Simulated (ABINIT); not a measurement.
Planning a run of ABINIT 10.8.3 on AlAs (F-43m). The input:

```
acell 3*1.0 Angstrom
rprim 
  0.000000000000 2.830400000000 2.830400000000
  2.830400000000 0.000000000000 2.830400000000
  2.830400000000 2.830400000000 -0.000000000000
ntypat 2
znucl 13 33
natom 2
typat 1 2
xred 
  0.000000000000 0.000000000000 0.000000000000
  0.250000000000 0.250000000000 0.250000000000
pp_dirpath "pseudos"
pseudos "Al.upf, As.upf"
ecut 34
ngkpt 4 4 4
nshiftk 1
shiftk 0 0 0
kptopt 1
chksymbreak 0
istwfk *1
occopt 1
irdwfk 1
optdriver 4
nband 39
gwcalctyp 10
ecutsigx 34
symsigma 1
nkptgw 8
kptgw 
  0.0000000000 0.0000000000 0.0000000000
  0.2500000000 0.0000000000 0.0000000000
  0.5000000000 0.0000000000 0.0000000000
  0.2500000000 0.2500000000 0.0000000000
  0.5000000000 0.2500000000 0.0000000000
  -0.2500000000 0.2500000000 0.0000000000
  0.5000000000 0.5000000000 0.0000000000
  -0.2500000000 0.5000000000 0.2500000000
bdgw 
  1 13
  1 13
  1 13
  1 13
  1 13
  1 13
  1 13
  1 13
ecuteps 3.9
irdscr 1
ppmodel 1
irdqps 1
indata_prefix "in"
outdata_prefix "out"
tmpdata_prefix "tmp"
```

```sh
OMP_NUM_THREADS=1 mpirun -n 4 abinit run.abi > log
```

Question: How long will it take on 4 MPI ranks of Arm Neoverse V2, shared host, and how much memory?

It took 20 s; on shared hardware allow 9.9 s to 40 s. Peak host memory was 0.87 GiB.

[Paths, hosts, dates, memory and timing lines, banners, echoed tables and standing remarks are left out of the program output.]

[Logs are printed without paths, hosts, clocks, repeated set-up lines and the standing remarks that a program may print on its own settings, such as how far it seeks lower states.]

[Runs of the session that timed out or met a known fault of the program may be left out.]

[Hosts, paths, dates, database ids (printed as entryN), source tags and the programs' standing remarks are cut or masked in the printed files.]

[G0W0 gaps are taken among the corrected bands and points alone; a level outside them can change the order at an edge.]

[Where the unnamed code stands beside ABINIT at settings called matched, ABINIT's density can come from a denser mesh and the files from another edition; pairs whose starting gaps differed by over 0.03 eV were left out, so agreement reads better than it is.]
